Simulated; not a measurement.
# Magnetic state of CeTe2 from several starts, part 2 of 2

Aim: find out whether CeTe2 carries moments, and which collinear order costs least.

Plane-wave spin-polarised DFT; first run at PBE with U = 6 eV on Ce f; each input names its own settings.

So far, largest site moment (μB): step 2 (start 1: ferro ++) 1.000; step 4 (order 3, typed as antiferro q=(0,0,1/2) +−+−) 1.00; step 5 (run 4 (antiferro q=(0,0,1/2) +−−+)) 1.00; step 6 (start 5: antiferro q=(0,1/2,0) +−+−) 1.00; step 7 (start 6: antiferro q=(1/2,1/2,0) +−+−) 1.00.

The database entry behind the starting cell differs from later determinations by our own check (an axis about 1.1 % long against later determinations), so it need not match the best structure at ambient conditions.

In doubt: a part-filled 4f shell, where there is one, can sit in one of many states (steps 8, 9), so energies may not be the lowest and differences between runs may mislead; couplings from runs with rigid moments are approximate, which bears on exchange couplings and what follows from them; derivatives with an open 4f shell can jump between states (in some of the runs), which bears on exchange couplings and what follows from them.

**8. Run 7 (antiferro q=(0,1/2,0) +−+−)**

The same order again, its shells started from the orbital state of the lowest run.

The input, input.yaml:

```yaml
crystal:
  lattice:
    - [4.52, 0.0, 0.0]
    - [0.0, 9.04, 0.0]
    - [0.0, 0.0, 9.12]
  atoms:
    - { symbol: Ce, position: [0.5, 0.0, 0.26], spin: 1.0 }
    - { symbol: Ce, position: [0.5, 0.5, 0.26], spin: -1.0 }
    - { symbol: Ce, position: [0.0, 0.25, 0.74], spin: 1.0 }
    - { symbol: Ce, position: [0.0, 0.75, 0.74], spin: -1.0 }
    - { symbol: Te, position: [0.0, 0.0, 0.0] }
    - { symbol: Te, position: [0.0, 0.5, 0.0] }
    - { symbol: Te, position: [0.5, 0.25, 0.0] }
    - { symbol: Te, position: [0.5, 0.75, 0.0] }
    - { symbol: Te, position: [0.5, 0.0, 0.625] }
    - { symbol: Te, position: [0.5, 0.5, 0.625] }
    - { symbol: Te, position: [0.0, 0.25, 0.375] }
    - { symbol: Te, position: [0.0, 0.75, 0.375] }
magnetization:
  spin_polarized: true
kpoints:
  mp_grid: { grid: [6, 3, 4] }
hamiltonian:
  xc: pbe
  hubbard:
    occupation_matrices:
      a0_more:
        matrix:
          - [0.0076, 0.0, 0.0, 0.0, -0.0001, 0.0, 0.0]
          - [0.0, 0.312, -0.3053, 0.0, 0.0, -0.2394, -0.2416]
          - [0.0, -0.3053, 0.312, 0.0, 0.0, 0.2415, 0.2395]
          - [0.0, 0.0, 0.0, 0.0082, 0.0, 0.0, 0.0]
          - [-0.0001, 0.0, 0.0, 0.0, 0.0053, 0.0, 0.0]
          - [0.0, -0.2394, 0.2415, 0.0, 0.0, 0.197, 0.1919]
          - [0.0, -0.2416, 0.2395, 0.0, 0.0, 0.1919, 0.1972]
      a0_less:
        matrix:
          - [0.007, 0.0, 0.0, 0.0, -0.0001, 0.0, 0.0]
          - [0.0, 0.0058, 0.0002, 0.0, 0.0, 0.0022, 0.0002]
          - [0.0, 0.0002, 0.0058, 0.0, 0.0, -0.0002, -0.0022]
          - [0.0, 0.0, 0.0, 0.0075, 0.0, 0.0, 0.0]
          - [-0.0001, 0.0, 0.0, 0.0, 0.0047, 0.0, 0.0]
          - [0.0, 0.0022, -0.0002, 0.0, 0.0, 0.0047, 0.0]
          - [0.0, 0.0002, -0.0022, 0.0, 0.0, 0.0, 0.0047]
      a1_more:
        matrix:
          - [0.0076, 0.0, 0.0, 0.0, 0.0001, 0.0, 0.0]
          - [0.0, 0.312, 0.3053, 0.0, 0.0, -0.2394, 0.2416]
          - [0.0, 0.3053, 0.312, 0.0, 0.0, -0.2415, 0.2395]
          - [0.0, 0.0, 0.0, 0.0082, 0.0, 0.0, 0.0]
          - [0.0001, 0.0, 0.0, 0.0, 0.0053, 0.0, 0.0]
          - [0.0, -0.2394, -0.2415, 0.0, 0.0, 0.197, -0.1919]
          - [0.0, 0.2416, 0.2395, 0.0, 0.0, -0.1919, 0.1972]
      a1_less:
        matrix:
          - [0.007, 0.0, 0.0, 0.0, 0.0001, 0.0, 0.0]
          - [0.0, 0.0058, -0.0002, 0.0, 0.0, 0.0022, -0.0001]
          - [0.0, -0.0002, 0.0058, 0.0, 0.0, 0.0001, -0.0022]
          - [0.0, 0.0, 0.0, 0.0075, 0.0, 0.0, 0.0]
          - [0.0001, 0.0, 0.0, 0.0, 0.0047, 0.0, 0.0]
          - [0.0, 0.0022, 0.0001, 0.0, 0.0, 0.0047, 0.0]
          - [0.0, -0.0001, -0.0022, 0.0, 0.0, 0.0, 0.0047]
    sites:
      - { site: 0, l: f, u_eff: 6.0, starting_ns: [{ spin: up, occupation_matrix: a0_more }, { spin: down, occupation_matrix: a0_less }] }
      - { site: 1, l: f, u_eff: 6.0, starting_ns: [{ spin: up, occupation_matrix: a0_less }, { spin: down, occupation_matrix: a0_more }] }
      - { site: 2, l: f, u_eff: 6.0, starting_ns: [{ spin: up, occupation_matrix: a1_more }, { spin: down, occupation_matrix: a1_less }] }
      - { site: 3, l: f, u_eff: 6.0, starting_ns: [{ spin: up, occupation_matrix: a1_less }, { spin: down, occupation_matrix: a1_more }] }
scf:
  occupations: { method: fermi_dirac, width: 0.02 }
  lower_state_search: "off"
checkpoint:
  write: ground.run
  compress: false
  write_wavefunctions: false
  write_every: 100000
```

On the command line:

```console
dft run input.yaml --threads 4 --pin off --max-ram 8192MiB --backend cpu --events-out ev --progress --plain --runs-dir out
```

Elapsed: 1.8 min, on 4 threads of Arm Neoverse V2, shared host; peak memory 3 GiB.

The run ends antiferromagnetic, with moments up to 1.00 μB, 0.0883 meV an atom below the first run in free energy.

It ends on the same state as the earlier run of this order.

**9. Run 8 (antiferro +−)**

An open shell under U can end in several orbital states, so this order is run again from the occupation matrices of the lowest run so far.

input.yaml: that of step 8 with these lines changed.

```diff
@@ -3,3 +3,3 @@
     - [4.52, 0.0, 0.0]
-    - [0.0, 9.04, 0.0]
+    - [0.0, 4.52, 0.0]
     - [0.0, 0.0, 9.12]
@@ -7,13 +7,7 @@
     - { symbol: Ce, position: [0.5, 0.0, 0.26], spin: 1.0 }
-    - { symbol: Ce, position: [0.5, 0.5, 0.26], spin: -1.0 }
-    - { symbol: Ce, position: [0.0, 0.25, 0.74], spin: 1.0 }
-    - { symbol: Ce, position: [0.0, 0.75, 0.74], spin: -1.0 }
+    - { symbol: Ce, position: [0.0, 0.5, 0.74], spin: -1.0 }
     - { symbol: Te, position: [0.0, 0.0, 0.0] }
-    - { symbol: Te, position: [0.0, 0.5, 0.0] }
-    - { symbol: Te, position: [0.5, 0.25, 0.0] }
-    - { symbol: Te, position: [0.5, 0.75, 0.0] }
+    - { symbol: Te, position: [0.5, 0.5, 0.0] }
     - { symbol: Te, position: [0.5, 0.0, 0.625] }
-    - { symbol: Te, position: [0.5, 0.5, 0.625] }
-    - { symbol: Te, position: [0.0, 0.25, 0.375] }
-    - { symbol: Te, position: [0.0, 0.75, 0.375] }
+    - { symbol: Te, position: [0.0, 0.5, 0.375] }
 magnetization:
@@ -21,3 +15,3 @@
 kpoints:
-  mp_grid: { grid: [6, 3, 4] }
+  mp_grid: { grid: [6, 6, 4] }
 hamiltonian:
@@ -64,5 +58,3 @@
       - { site: 0, l: f, u_eff: 6.0, starting_ns: [{ spin: up, occupation_matrix: a0_more }, { spin: down, occupation_matrix: a0_less }] }
-      - { site: 1, l: f, u_eff: 6.0, starting_ns: [{ spin: up, occupation_matrix: a0_less }, { spin: down, occupation_matrix: a0_more }] }
-      - { site: 2, l: f, u_eff: 6.0, starting_ns: [{ spin: up, occupation_matrix: a1_more }, { spin: down, occupation_matrix: a1_less }] }
-      - { site: 3, l: f, u_eff: 6.0, starting_ns: [{ spin: up, occupation_matrix: a1_less }, { spin: down, occupation_matrix: a1_more }] }
+      - { site: 1, l: f, u_eff: 6.0, starting_ns: [{ spin: up, occupation_matrix: a1_less }, { spin: down, occupation_matrix: a1_more }] }
 scf:
```

It took 69 s on 4 threads; peak memory 1.4 GiB; 4.4 min of CPU time.

The run ends antiferromagnetic, with moments up to 1.00 μB.

It ends on the same state as the earlier run of this order.

**10. Order 9, typed as antiferro q=(0,0,1/2) +−+−**

The same order again, its shells started from the orbital state of the lowest run.

input.yaml: that of step 9 with these lines changed.

```diff
@@ -4,10 +4,16 @@
     - [0.0, 4.52, 0.0]
-    - [0.0, 0.0, 9.12]
+    - [0.0, 0.0, 18.24]
   atoms:
-    - { symbol: Ce, position: [0.5, 0.0, 0.26], spin: 1.0 }
-    - { symbol: Ce, position: [0.0, 0.5, 0.74], spin: -1.0 }
+    - { symbol: Ce, position: [0.5, 0.0, 0.13], spin: 1.0 }
+    - { symbol: Ce, position: [0.5, 0.0, 0.63], spin: -1.0 }
+    - { symbol: Ce, position: [0.0, 0.5, 0.37], spin: 1.0 }
+    - { symbol: Ce, position: [0.0, 0.5, 0.87], spin: -1.0 }
     - { symbol: Te, position: [0.0, 0.0, 0.0] }
+    - { symbol: Te, position: [0.0, 0.0, 0.5] }
     - { symbol: Te, position: [0.5, 0.5, 0.0] }
-    - { symbol: Te, position: [0.5, 0.0, 0.625] }
-    - { symbol: Te, position: [0.0, 0.5, 0.375] }
+    - { symbol: Te, position: [0.5, 0.5, 0.5] }
+    - { symbol: Te, position: [0.5, 0.0, 0.3125] }
+    - { symbol: Te, position: [0.5, 0.0, 0.8125] }
+    - { symbol: Te, position: [0.0, 0.5, 0.1875] }
+    - { symbol: Te, position: [0.0, 0.5, 0.6875] }
 magnetization:
@@ -15,3 +21,3 @@
 kpoints:
-  mp_grid: { grid: [6, 6, 4] }
+  mp_grid: { grid: [6, 6, 2] }
 hamiltonian:
@@ -58,3 +64,5 @@
       - { site: 0, l: f, u_eff: 6.0, starting_ns: [{ spin: up, occupation_matrix: a0_more }, { spin: down, occupation_matrix: a0_less }] }
-      - { site: 1, l: f, u_eff: 6.0, starting_ns: [{ spin: up, occupation_matrix: a1_less }, { spin: down, occupation_matrix: a1_more }] }
+      - { site: 1, l: f, u_eff: 6.0, starting_ns: [{ spin: up, occupation_matrix: a0_less }, { spin: down, occupation_matrix: a0_more }] }
+      - { site: 2, l: f, u_eff: 6.0, starting_ns: [{ spin: up, occupation_matrix: a1_more }, { spin: down, occupation_matrix: a1_less }] }
+      - { site: 3, l: f, u_eff: 6.0, starting_ns: [{ spin: up, occupation_matrix: a1_less }, { spin: down, occupation_matrix: a1_more }] }
 scf:
```

The job ended after 3.6 min (4 threads; peak memory 3.4 GiB).

The run was cut off at the time limit after its SCF loop had closed; no result of it is taken.

**11. Run 10 (antiferro q=(0,0,1/2) +−−+)**

An open shell under U can end in several orbital states, so this order is run again from the occupation matrices of the lowest run so far.

input.yaml: that of step 10 with these lines changed.

```diff
@@ -8,4 +8,4 @@
     - { symbol: Ce, position: [0.5, 0.0, 0.63], spin: -1.0 }
-    - { symbol: Ce, position: [0.0, 0.5, 0.37], spin: 1.0 }
-    - { symbol: Ce, position: [0.0, 0.5, 0.87], spin: -1.0 }
+    - { symbol: Ce, position: [0.0, 0.5, 0.37], spin: -1.0 }
+    - { symbol: Ce, position: [0.0, 0.5, 0.87], spin: 1.0 }
     - { symbol: Te, position: [0.0, 0.0, 0.0] }
@@ -65,4 +65,4 @@
       - { site: 1, l: f, u_eff: 6.0, starting_ns: [{ spin: up, occupation_matrix: a0_less }, { spin: down, occupation_matrix: a0_more }] }
-      - { site: 2, l: f, u_eff: 6.0, starting_ns: [{ spin: up, occupation_matrix: a1_more }, { spin: down, occupation_matrix: a1_less }] }
-      - { site: 3, l: f, u_eff: 6.0, starting_ns: [{ spin: up, occupation_matrix: a1_less }, { spin: down, occupation_matrix: a1_more }] }
+      - { site: 2, l: f, u_eff: 6.0, starting_ns: [{ spin: up, occupation_matrix: a1_less }, { spin: down, occupation_matrix: a1_more }] }
+      - { site: 3, l: f, u_eff: 6.0, starting_ns: [{ spin: up, occupation_matrix: a1_more }, { spin: down, occupation_matrix: a1_less }] }
 scf:
```

Elapsed: 3.6 min, on 4 threads; peak memory 3.4 GiB.

The run was cut off at the time limit after its SCF loop had closed; no result of it is taken.

**12. The states side by side**

Lowest of the starts tried; no proof of the ground state. Ranking, by row:

| typed order | final state | order kept | energy over the lowest (meV an atom) | energy (meV a magnetic atom) | largest moment (μB) | net moment (μB a cell) | atoms |
| --- | --- | --- | --- | --- | --- | --- | --- |
| antiferro q=(1/2,1/2,0) +-+- | antiferromagnetic | yes | 0 | 0 | 1.004 | 0 | 12 |
| antiferro q=(0,1/2,0) +-+- | antiferromagnetic | yes | 0.004 | 0.012 | 1.004 | 0 | 12 |
| antiferro +- | antiferromagnetic | yes | 0.048 | 0.143 | 1.002 | 0 | 6 |
| antiferro q=(0,0,1/2) +-+- | antiferromagnetic | yes | 0.051 | 0.152 | 1.002 | 0 | 12 |
| antiferro q=(0,0,1/2) +--+ | antiferromagnetic | yes | 0.067 | 0.201 | 1.001 | 0 | 12 |
| ferro ++ | ferromagnetic | yes | 0.092 | 0.277 | 1 | 2.002 | 6 |

**13. Check by the couplings**

Couplings from a run on the lowest state (rigid moments), for some of the shells:

| pair | distance (Å) | mean J (meV) | range within the shell (meV) |
| --- | --- | --- | --- |
| Ce–Ce | 4.52 | -0.0331 | 0 |
| Ce–Ce | 5.42 | -0.00634 | 0 |
| Ce–Ce | 5.72 | -0.00672 | 0 |
| Ce–Ce | 6.39 | -0.00847 | 0 |
| Ce–Ce | 8.38 | -3.2e-4 | 0 |
| Ce–Ce | 8.58 | -0.00392 | 0 |
| Ce–Ce | 9.04 | -5.2e-4 | 0 |
| Ce–Ce | 9.12 | -3.0e-4 | 0 |

With E = −Σ J e·e over ordered pairs, summed pair by pair out to 10.70 Å, the orders cost (meV a magnetic atom):

| typed order | self-consistent | from the couplings |
| --- | --- | --- |
| antiferro q=(1/2,1/2,0) +-+- | 0.0 | 0.0 |
| antiferro q=(0,1/2,0) +-+- | 0.0 | 0.1 |
| antiferro +- | 0.1 | 0.2 |
| antiferro q=(0,0,1/2) +-+- | 0.2 | 0.3 |
| antiferro q=(0,0,1/2) +--+ | 0.2 | 0.3 |
| ferro ++ | 0.3 | 0.4 |

**14. Summary of results**

```
lowest state found                : antiferromagnetic (typed antiferro q=(1/2,1/2,0) +−+−)
largest site moment in that state : 1.00 μB
net moment a cell in that state   : 0 μB
next state                        : antiferromagnetic, 0.0121 meV a magnetic atom higher
```

What this shows: Of the runs that finished, the antiferromagnetic state from the start «antiferro q=(1/2,1/2,0) +−+−» lies lowest, with moments up to 1.00 μB, 0.012 meV a magnetic atom below the next, another antiferromagnetic state. The two lowest states lie so close that the mesh, the functional or spin–orbit coupling could swap them. The moments on Ce change by no more than 1 % between the orders, so they keep their size. The couplings rank the orders as the self-consistent runs do; the largest miss is 0.105 meV, on an order at 0.152 meV.

Caveats: Only the starts of this study were tried, which is no proof of the ground state: further patterns and wavevectors are not in the ranking. The cell is a database entry; whether it is the phase that this substance takes at low temperature was not checked, so the results belong to this structure alone. The program's own search for lower states was off in the run that this rests on. Compounds of Ce, Sm and Yb can be of mixed valence; a U then imposes a local moment that the real crystal need not have. Open f shells have many stationary orbital fillings and no spin–orbit coupling acts here, so the state need not be the lowest and spin-only moments miss the orbital part.

[Logs and program files are shortened in this print: banners, set-up blocks, solver, clock and traceback lines can be left out without a mark of their own.]

[Logs are printed without paths, hosts, clocks, repeated set-up lines and the standing remarks that a program may print on its own settings, such as how far it seeks lower states.]

[Hosts, paths, dates, database ids (printed as entryN), source tags and the programs' standing remarks are cut or masked in the printed files.]

[Where a cell is said to come from a database of computed structures, the database is the Materials Project.]
